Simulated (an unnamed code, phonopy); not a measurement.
# MgS (Niningerite): pressure against volume, fitted and tested on a withheld row

System: MgS (Niningerite), 1 Mg and 1 S in the cell, space group Fm-3m. From the study “MgS (Niningerite, Fm-3m): a volume series of phonon spectra”.

Method: DFT PBEsol, scalar-relativistic, plane waves, PAW (unnamed code). Settings shared by all rows: cutoff 420 eV.

The table, with one value held back:

| volume (Å³/atom) | pressure (GPa) |
| --- | --- |
| 16.872 | 2.535 |
| 17.133 | ? |
| 17.394 | 0.003 |
| 17.655 | -1.125 |
| 17.916 | -2.171 |
| 18.264 | -3.448 |

Fit the rows given and predict the pressure at volume = 17.133 Å³/atom.

**Law.** The bulk modulus is B = −dP/d ln V, and it changes with volume, so the pressure is fitted as a parabola in u = ln(V/17.655). In symbols, P = c0 + c1 u + c2 u², with pressure in GPa.

**Fit.** Least squares on 5 rows gives c0 = -1.12573, c1 = -73.6749 and c2 = 154.428.

| volume (Å³/atom) | u | computed | fit | computed − fit |
| --- | --- | --- | --- | --- |
| 16.872 | -0.045364 | 2.535 | 2.5342 | 0.0008 |
| 17.394 | -0.014894 | 0.003 | 0.0058 | -0.0028 |
| 17.655 | 0 | -1.125 | -1.1257 | 0.0007 |
| 17.916 | 0.014675 | -2.171 | -2.1737 | 0.0027 |
| 18.264 | 0.033913 | -3.448 | -3.4467 | -0.0013 |

At V = 17.655, where u = 0, the slope gives B = −dP/d ln V = 73.7 GPa. The fit crosses zero pressure at u = -0.0148, V = 17.4 Å³/atom.

**Prediction.** At volume = 17.133 Å³/atom, u = -0.030013, so the law predicts 1.2245 GPa. The computed value is 1.221 GPa, 0.0035 below the prediction (0.3 % of it). The row lies between fitted rows, so this is an interpolation. The miss is 1.9 times the rms residual of the fit, 0.0019.

Wall times in the study that this comes from, which may hold more runs than are used here (unnamed code, PBEsol, MgS, 2 atoms, cutoff 420 eV), all on 4 threads of Arm Neoverse V1, shared host:

| run | k-mesh | q-mesh | runs | wall time |
| --- | --- | --- | --- | --- |
| SCF | 6×6×6 | – | 1 | 0.37 s |
| cell relaxation | 8×8×8 | – | 2 | 0.91 to 1.5 s each |
| DFPT phonons | 8×8×8 | 4×4×4 | 6 | 55 to 59 s each |
| SCF | 8×8×8 | – | 5 | 0.41 to 0.44 s each |

[Hosts, paths, dates, database ids (printed as entryN), source tags and the programs' standing remarks are cut or masked in the printed files.]

[A step with changed settings may run another functional than the one named; its input shows which.]
